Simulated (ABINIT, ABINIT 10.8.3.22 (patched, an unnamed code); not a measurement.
**CsCaH3 (Pm-3m): one start, several treatments of the self-energy**

Aim: compare treatments of exchange, screening and correlation for the gap of CsCaH3 (Pm-3m).

Calculated with ABINIT 10.8.3.22 (patched build); LDA and many-body steps on it, plane waves.

### Step 1. The structure

Symmetry: Pm-3m, No. 221, cubic system. Conventional cell: a = 4.621 Å, b = 4.621 Å, c = 4.621 Å, α = 90.00°, β = 90.00°, γ = 90.00°. Cs has 12 H at 3.27 Å nearest. Nearest to Ca lie 6 H at 2.31 Å. H has 2 Ca at 2.31 Å and 8 H at 3.27 Å and 4 Cs at 3.27 Å nearest. Farther neighbours are not listed.

The cell and positions are those that the Materials Project relaxed with its own functionals (PBE, PBE+U or r2SCAN), kept fixed. Spin-orbit coupling is left out unless a step names it.

### Step 2. Empty states on the mesh, 2×2×2 mesh, 187 bands

This step: ABINIT 10.8.3.22 (patched build); DFT, LDA, plane waves, norm-conserving pseudopotentials.

The sums over transitions need many empty states on a uniform mesh; this step solves for them.

Contents of run.abi:

```
acell 3*1.0 Angstrom
rprim 
  4.621186000000 0.000000000000 0.000000000000
  0.000000000000 4.621186000000 0.000000000000
  0.000000000000 0.000000000000 4.621186000000
ntypat 3
znucl 55 20 1
natom 5
typat 1 2 3 3 3
xred 
  0.000000000000 0.000000000000 0.000000000000
  0.500000000000 0.500000000000 0.500000000000
  0.500000000000 0.000000000000 0.500000000000
  0.000000000000 0.500000000000 0.500000000000
  0.500000000000 0.500000000000 0.000000000000
pp_dirpath "pseudos"
pseudos "Cs.upf, Ca.upf, H.upf"
ecut 31
ngkpt 2 2 2
nshiftk 1
shiftk 0 0 0
kptopt 1
chksymbreak 0
iscf -2
irdden 1
istwfk *1
nband 187
nbdbuf 16
tolwfr 1e-09
nstep 60
prtvol 0
indata_prefix "in"
outdata_prefix "out"
tmpdata_prefix "tmp"
```

Started as:

```sh
abinit run.abi > log
```

Numbers of over 12 decimals in the logs are rounded to 6 here.

The log of the run:

```text
.Version 10.8.3.22 of ABINIT. v10.8.2 released Aug 2026.

 Symmetries : space group Pm -3 m (#221); Bravais cP (primitive cubic)
[... echo of the input left out ...]
== DATASET  1 ==================================================================
-   mpi_nproc: 1, omp_nthreads: -1 (-1 if OMP is not activated)

--- !DatasetInfo
iteration_state: {dtset: 1, }
dimensions: {natom: 5, nkpt: 4, mband: 187, nsppol: 1, nspinor: 1, nspden: 1, mpw: 5520, }
cutoff_energies: {ecut:  31.0, pawecutdg:  -1.0, }
[...]
2.61526    2.63689    2.63689    2.63689    2.67934    2.67934    2.67934    2.70946
   2.70946    2.70946    2.71934    2.72122    2.72122    2.76267    2.76267    2.76267
   2.79721    2.79722    2.81691
 prteigrs : prtvol=0 or 1, do not print more k-points.

== END DATASET(S) ==============================================================
================================================================================

 -outvars: echo values of variables after computation  --------
            nband         187
             nkpt           4
          spgroup         221
 [... the other variables as echoed above ...]

 Calculation completed.
```

Wall time 2.3 min (1 MPI rank of Arm Neoverse V1, shared host); peak memory 0.15 GiB.

This step gave:

```
gap                                                           : 2.810 eV
k of the valence top                                          : 0.5, 0.5, 0
k of the conduction bottom                                    : 0.5, 0.5, 0
least direct gap                                              : 2.810 eV
k points computed                                             : 4
lowest point of the top converged band, above the valence top : 70.3599 eV
```

On this mesh the gap is 2.810 eV.

The density comes from a self-consistent run that is not shown.

### Step 3. Screening, 2×2×2 mesh, 76 bands, screening to 114.3 eV

The RPA dielectric matrix is built and inverted for each q.

This step: RPA screening on LDA, plane waves, norm-conserving pseudopotentials.

Changes to run.abi since step 2:

```diff
@@ -23,10 +23,11 @@
 chksymbreak 0
-iscf -2
-irdden 1
 istwfk *1
-nband 187
-nbdbuf 16
-tolwfr 1e-09
-nstep 60
-prtvol 0
+occopt 1
+irdwfk 1
+optdriver 3
+nband 76
+ecuteps 4.2
+inclvkb 2
+awtr 1
+symchi 1
 indata_prefix "in"
```

Started as:

```sh
abinit run.abi > log
```

The log of the run:

```text
.Version 10.8.3.22 of ABINIT. v10.8.2 released Aug 2026.

 Symmetries : space group Pm -3 m (#221); Bravais cP (primitive cubic)
[... echo of the input left out ...]
== DATASET  1 ==================================================================
-   mpi_nproc: 1, omp_nthreads: -1 (-1 if OMP is not activated)

--- !DatasetInfo
iteration_state: {dtset: 1, }
dimensions: {natom: 5, nkpt: 4, mband: 76, nsppol: 1, nspinor: 1, nspden: 1, mpw: 5520, }
cutoff_energies: {ecut:  31.0, pawecutdg:  -1.0, }
electrons: {nelect:   2.20000000E+01, charge:   0.00000000E+00, occopt:   1.00000000E+00, tsmear:   1.00000000E-02, }

 SCREENING: Calculation of the susceptibility and dielectric matrices

 Based on a program developped by R.W. Godby, V. Olevano, G. Onida, and L. Reining.
 Incorporated in ABINIT by V. Olevano, G.-M. Rignanese, and M. Torrent.
.Using double precision arithmetic ; gwpc =  8

[... cell and pseudopotentials left out ...]
--------------------------------------------------------------------------------

 ==== K-mesh for the wavefunctions ====
 Number of points in the irreducible wedge :     4
[... list of points left out ...]
 Together with 48 symmetry operations and time-reversal symmetry
 yields     8 points in the full Brillouin Zone.

 ==== Q-mesh for the screening function ====
 Number of points in the irreducible wedge :     4
[... list of points left out ...]
 Together with 48 symmetry operations and time-reversal symmetry
 yields     8 points in the full Brillouin Zone.

 setmesh: FFT mesh size selected  =    30x   30x   30
          total number of points  =        27000

 vcoul_init : cutoff-mode = AUXILIARY_FUNCTION
 q-points for optical limit:   1
     1)      0.000010    0.000020    0.000030

- screening: taking advantage of time-reversal symmetry
- Maximum band index for partially occupied states nbvw = 11
- Remaining bands to be divided among processors   nbcw = 65
- Number of bands treated by each node ~65

 Number of electrons calculated from density =   22.0000; Expected =   22.0000
 average of density, n =  0.033034
 r_s =    1.9334
 omega_plasma =   17.5323 [eV]

 calculating chi0 at frequencies [eV] :
  1    0.000000E+00    0.000000E+00
  2    0.000000E+00    1.753228E+01

--------------------------------------------------------------------------------
  q-point number  1        q = ( 0.000000, 0.000000, 0.000000) [r.l.u.]
--------------------------------------------------------------------------------
[... chi0 elements left out ...]
 For q-point:  0.000010 0.000020 0.000030
  dielectric constant =   4.3346
  dielectric constant without local fields =   4.8923

  Average fulfillment of the sum rule on Im[epsilon] for q-point    1 :     65.34  [%]
[... wings left out ...]
  q-point number  2        q = ( 0.500000, 0.000000, 0.000000) [r.l.u.]
--------------------------------------------------------------------------------
[... chi0 elements left out ...]
  Average fulfillment of the sum rule on Im[epsilon] for q-point    2 :     74.71  [%]

 [... 2 further q-points ...]
```

Run time: 17 s. Hardware: 1 MPI rank; peak memory 0.27 GiB.

Numbers from this step:

- ε∞ with local fields, on this mesh, along the program's q direction: 4.335
- the same without local fields: 4.892
- plasma frequency: 17.53 eV
- plane waves in the screening matrix: 257

Local fields lower ε∞ by 11 %. On a Γ-centred mesh this coarse the value itself is usually too large, while a short band sum pulls it down.

### Step 4. G0W0, Godby-Needs plasmon pole

The self-energy is evaluated for the states that the input lists, and the levels follow from it, in one-shot runs by the linearised quasiparticle equation.

This step: G0W0 on LDA, plane waves, norm-conserving pseudopotentials.

Changes to run.abi since step 3:

```diff
@@ -26,8 +26,17 @@
 irdwfk 1
-optdriver 3
+optdriver 4
 nband 76
+gwcalctyp 0
+ecutsigx 31
+symsigma 1
+nkptgw 2
+kptgw 
+  0.5000000000 0.5000000000 0.0000000000
+  0.0000000000 0.0000000000 0.0000000000
+bdgw 
+  10 14
+  10 14
 ecuteps 4.2
-inclvkb 2
-awtr 1
-symchi 1
+irdscr 1
+ppmodel 1
 indata_prefix "in"
```

Started as:

```sh
abinit run.abi > log
```

The log of the run:

```text
.Version 10.8.3.22 of ABINIT. v10.8.2 released Aug 2026.

 Symmetries : space group Pm -3 m (#221); Bravais cP (primitive cubic)
[... echo of the input left out ...]
== DATASET  1 ==================================================================
-   mpi_nproc: 1, omp_nthreads: -1 (-1 if OMP is not activated)

--- !DatasetInfo
iteration_state: {dtset: 1, }
dimensions: {natom: 5, nkpt: 4, mband: 76, nsppol: 1, nspinor: 1, nspden: 1, mpw: 5520, }
cutoff_energies: {ecut:  31.0, pawecutdg:  -1.0, }
electrons: {nelect:   2.20000000E+01, charge:   0.00000000E+00, occopt:   1.00000000E+00, tsmear:   1.00000000E-02, }

 SIGMA: Calculation of the GW corrections

 Based on a program developped by R.W. Godby, V. Olevano, G. Onida, and L. Reining.
 Incorporated in ABINIT by V. Olevano, G.-M. Rignanese, and M. Torrent.
.Using double precision arithmetic ; gwpc =  8

[... cell and pseudopotentials left out ...]
--------------------------------------------------------------------------------

 ==== K-mesh for the wavefunctions ====
 Number of points in the irreducible wedge :     4
[... list of points left out ...]
 Together with 48 symmetry operations and time-reversal symmetry
 yields     8 points in the full Brillouin Zone.

 ==== Q-mesh for screening function ====
 Number of points in the irreducible wedge :     4
[... list of points left out ...]
 Together with 48 symmetry operations and time-reversal symmetry
 yields     8 points in the full Brillouin Zone.

 vcoul_init : cutoff-mode = AUXILIARY_FUNCTION
 q-points for optical limit:   1
     1)      0.000010    0.000020    0.000030
 setmesh: FFT mesh size selected  =    45x   45x   45
          total number of points  =        91125

 Number of electrons calculated from density =   22.0000; Expected =   22.0000
 average of density, n =  0.033034
 r_s =    1.9334
 omega_plasma =   17.5323 [eV]

 === KS Band Gaps ===
  >>>> For spin  1
   Minimum direct gap =   2.8099 [eV], located at k-point      :   0.5000  0.5000  0.0000
   Fundamental gap    =   2.8099 [eV], Top of valence bands at :   0.5000  0.5000  0.0000
                                       Bottom of conduction at :   0.5000  0.5000  0.0000
 SIGMA fundamental parameters:
 PLASMON POLE MODEL  1
 number of plane-waves for SigmaX                 5449
 number of plane-waves for SigmaC and W            257
 number of plane-waves for wavefunctions          5449
 number of bands                                    76
 number of independent spin polarizations            1
 number of spinorial components                      1
 number of k-points in IBZ                           4
 number of q-points in IBZ                           4
 number of symmetry operations                      48
 number of k-points in BZ                            8
 number of q-points in BZ                            8
 number of frequencies for dSigma/dE                 9
 frequency step for dSigma/dE [eV]                0.25
 number of omega for Sigma on real axis              0
 max omega for Sigma on real axis  [eV]           0.00
 zcut for avoiding poles [eV]                     0.10

 EPSILON^-1 parameters (SCR file):
 dimension of the eps^-1 matrix on file            257
 dimension of the eps^-1 matrix used               257
 number of plane-waves for wavefunctions          5449
 number of bands                                    76
 number of q-points in IBZ                           4
 number of frequencies                               2
 number of real frequencies                          1
 number of imag frequencies                          1

 matrix elements of self-energy operator (all in [eV])

 Perturbative Calculation

--- !SelfEnergy_ee
iteration_state: {dtset: 1, }
kpoint     : [   0.500,    0.500,    0.000, ]
spin       : 1
KS_gap     :    2.810
QP_gap     :    5.088
Delta_QP_KS:    2.278
data: !SigmaeeData |
     Band     E0 <VxcDFT>   SigX SigC(E0)      Z dSigC/dE  Sig(E)    E-E0       E
       10   1.393 -10.765 -14.152   2.174   0.781  -0.281 -11.712  -0.947   0.447
       11   1.393 -10.765 -14.152   2.174   0.781  -0.281 -11.712  -0.947   0.447
       12   4.203  -8.802  -3.896  -3.282   0.820  -0.219  -7.470   1.332   5.535
       13   5.627 -10.663  -4.769  -3.633   0.809  -0.236  -8.833   1.830   7.456
       14   5.627 -10.663  -4.769  -3.633   0.809  -0.236  -8.833   1.830   7.456

--- !SelfEnergy_ee
iteration_state: {dtset: 1, }
kpoint     : [   0.000,    0.000,    0.000, ]
spin       : 1
KS_gap     :    6.031
QP_gap     :    9.145
Delta_QP_KS:    3.114
data: !SigmaeeData |
     Band     E0 <VxcDFT>   SigX SigC(E0)      Z dSigC/dE  Sig(E)    E-E0       E
       10   0.726 -10.488 -13.531   2.082   0.777  -0.288 -11.234  -0.746  -0.020
       11   0.726 -10.488 -13.531   2.082   0.777  -0.288 -11.234  -0.746  -0.020
       12   6.757 -12.781  -5.761  -4.046   0.796  -0.256 -10.413   2.368   9.125
       13   6.757 -12.781  -5.761  -4.046   0.796  -0.256 -10.413   2.368   9.125
       14   6.757 -12.781  -5.761  -4.046   0.796  -0.256 -10.413   2.368   9.125

== END DATASET(S) ==============================================================
================================================================================

 -outvars: echo values of variables after computation  --------
           etotal      0.0000000000E+00
            nband          76
             nkpt           4
          spgroup         221
 [... the other variables as echoed above ...]

 Calculation completed.
```

The job ended after 16 s (1 MPI rank; peak memory 0.26 GiB).

Numbers from this step:

```
G0W0 gap on the points computed              : 5.088 eV
starting gap on the mesh                     : 2.810 eV
k of the valence top                         : 0.5, 0.5, 0
k of the conduction bottom                   : 0.5, 0.5, 0
Z at the valence top                         : 0.781
Z at the conduction bottom                   : 0.82
least direct G0W0 gap on the computed points : 5.088 eV
```

The gap on the mesh goes from 2.81 eV to 5.09 eV, a correction of +2.28 eV.

### Step 5. G0W0, von der Linden-Horsch plasmon pole

Changes to run.abi since step 4:

```diff
@@ -40,3 +40,3 @@
 irdscr 1
-ppmodel 1
+ppmodel 3
 indata_prefix "in"
```

Started as:

```sh
abinit run.abi > log
```

The log of the run:

```text
.Version 10.8.3.22 of ABINIT. v10.8.2 released Aug 2026.

 Symmetries : space group Pm -3 m (#221); Bravais cP (primitive cubic)
[... echo of the input left out ...]
== DATASET  1 ==================================================================
-   mpi_nproc: 1, omp_nthreads: -1 (-1 if OMP is not activated)

--- !DatasetInfo
iteration_state: {dtset: 1, }
dimensions: {natom: 5, nkpt: 4, mband: 76, nsppol: 1, nspinor: 1, nspden: 1, mpw: 5520, }
cutoff_energies: {ecut:  31.0, pawecutdg:  -1.0, }
electrons: {nelect:   2.20000000E+01, charge:   0.00000000E+00, occopt:   1.00000000E+00, tsmear:   1.00000000E-02, }

 SIGMA: Calculation of the GW corrections

 Based on a program developped by R.W. Godby, V. Olevano, G. Onida, and L. Reining.
 Incorporated in ABINIT by V. Olevano, G.-M. Rignanese, and M. Torrent.
.Using double precision arithmetic ; gwpc =  8

[... cell and pseudopotentials left out ...]
--------------------------------------------------------------------------------

 ==== K-mesh for the wavefunctions ====
 Number of points in the irreducible wedge :     4
[... list of points left out ...]
 Together with 48 symmetry operations and time-reversal symmetry
 yields     8 points in the full Brillouin Zone.

 ==== Q-mesh for screening function ====
 Number of points in the irreducible wedge :     4
[... list of points left out ...]
 Together with 48 symmetry operations and time-reversal symmetry
 yields     8 points in the full Brillouin Zone.

 vcoul_init : cutoff-mode = AUXILIARY_FUNCTION
 q-points for optical limit:   1
     1)      0.000010    0.000020    0.000030
 setmesh: FFT mesh size selected  =    45x   45x   45
          total number of points  =        91125

 Number of electrons calculated from density =   22.0000; Expected =   22.0000
[...]
number of omega for Sigma on real axis              0
 max omega for Sigma on real axis  [eV]           0.00
 zcut for avoiding poles [eV]                     0.10

 EPSILON^-1 parameters (SCR file):
 dimension of the eps^-1 matrix on file            257
 dimension of the eps^-1 matrix used               257
 number of plane-waves for wavefunctions          5449
 number of bands                                    76
 number of q-points in IBZ                           4
 number of frequencies                               2
 number of real frequencies                          1
 number of imag frequencies                          1

 matrix elements of self-energy operator (all in [eV])

 Perturbative Calculation

--- !SelfEnergy_ee
iteration_state: {dtset: 1, }
kpoint     : [   0.500,    0.500,    0.000, ]
spin       : 1
KS_gap     :    2.810
QP_gap     :    5.280
Delta_QP_KS:    2.470
data: !SigmaeeData |
     Band     E0 <VxcDFT>   SigX SigC(E0)      Z dSigC/dE  Sig(E)    E-E0       E
       10   1.393 -10.765 -14.152   1.856   0.840  -0.191 -12.051  -1.286   0.108
       11   1.393 -10.765 -14.152   1.856   0.840  -0.191 -12.051  -1.286   0.108
       12   4.203  -8.802  -3.896  -3.537   0.865  -0.156  -7.618   1.184   5.388
[...]
--- !SelfEnergy_ee
iteration_state: {dtset: 1, }
kpoint     : [   0.000,    0.000,    0.000, ]
spin       : 1
KS_gap     :    6.031
QP_gap     :    9.579
Delta_QP_KS:    3.548
data: !SigmaeeData |
     Band     E0 <VxcDFT>   SigX SigC(E0)      Z dSigC/dE  Sig(E)    E-E0       E
[...]
13   6.757 -12.781  -5.761  -4.147   0.847  -0.180 -10.347   2.434   9.191
       14   6.757 -12.781  -5.761  -4.147   0.847  -0.180 -10.347   2.434   9.191

== END DATASET(S) ==============================================================
================================================================================

 -outvars: echo values of variables after computation  --------
           etotal      0.0000000000E+00
            nband          76
             nkpt           4
          spgroup         221
 [... the other variables as echoed above ...]

 Calculation completed.
```

Run time: 7.6 s. Hardware: 1 MPI rank; peak memory 0.25 GiB.

This step gave:

- G0W0 gap on the points computed: 5.28 eV
- starting gap on the mesh: 2.810 eV
- k of the valence top: 0.5, 0.5, 0
- k of the conduction bottom: 0.5, 0.5, 0
- Z at the valence top: 0.84
- Z at the conduction bottom: 0.865
- least direct G0W0 gap on the computed points: 5.28 eV

Against G0W0 in ABINIT (2×2×2 mesh, 76 bands, screening to 114.3 eV, Godby-Needs plasmon pole), the gap moves by +0.192 eV.

### Step 6. G0W0, Engel-Farid plasmon pole

Changes to run.abi since step 5:

```diff
@@ -40,3 +40,3 @@
 irdscr 1
-ppmodel 3
+ppmodel 4
 indata_prefix "in"
```

Started as:

```sh
abinit run.abi > log
```

The log of the run:

```text
.Version 10.8.3.22 of ABINIT. v10.8.2 released Aug 2026.

 Symmetries : space group Pm -3 m (#221); Bravais cP (primitive cubic)
[... echo of the input left out ...]
== DATASET  1 ==================================================================
-   mpi_nproc: 1, omp_nthreads: -1 (-1 if OMP is not activated)

--- !DatasetInfo
iteration_state: {dtset: 1, }
dimensions: {natom: 5, nkpt: 4, mband: 76, nsppol: 1, nspinor: 1, nspden: 1, mpw: 5520, }
cutoff_energies: {ecut:  31.0, pawecutdg:  -1.0, }
[...]
Band     E0 <VxcDFT>   SigX SigC(E0)      Z dSigC/dE  Sig(E)    E-E0       E
[...]
13   6.757 -12.781  -5.761  -4.026   0.800  -0.250 -10.386   2.395   9.153
       14   6.757 -12.781  -5.761  -4.026   0.800  -0.250 -10.386   2.395   9.153

== END DATASET(S) ==============================================================
================================================================================

 -outvars: echo values of variables after computation  --------
           etotal      0.0000000000E+00
            nband          76
             nkpt           4
          spgroup         221
 [... the other variables as echoed above ...]

 Calculation completed.
```

Run time: 7.5 s. Hardware: 1 MPI rank; peak memory 0.25 GiB.

This step gave:

```
G0W0 gap on the points computed              : 5.127 eV
starting gap on the mesh                     : 2.810 eV
k of the valence top                         : 0.5, 0.5, 0
k of the conduction bottom                   : 0.5, 0.5, 0
least direct G0W0 gap on the computed points : 5.127 eV
```

Against G0W0 in ABINIT (2×2×2 mesh, 76 bands, screening to 114.3 eV, Godby-Needs plasmon pole), the gap moves by +0.039 eV.

[end of part 1 of 2]

[Paths, hosts, dates, memory and timing lines, banners, echoed tables and standing remarks are left out of the program output.]

[Logs are printed without paths, hosts, clocks, repeated set-up lines and the standing remarks that a program may print on its own settings, such as how far it seeks lower states.]

[Runs of the session that timed out or met a known fault of the program may be left out.]

[Hosts, paths, dates, database ids (printed as entryN), source tags and the programs' standing remarks are cut or masked in the printed files.]

[G0W0 gaps are taken among the corrected bands and points alone; a level outside them can change the order at an edge.]

[Where the unnamed code stands beside ABINIT at settings called matched, ABINIT's density can come from a denser mesh and the files from another edition; pairs whose starting gaps differed by over 0.03 eV were left out, so agreement reads better than it is.]
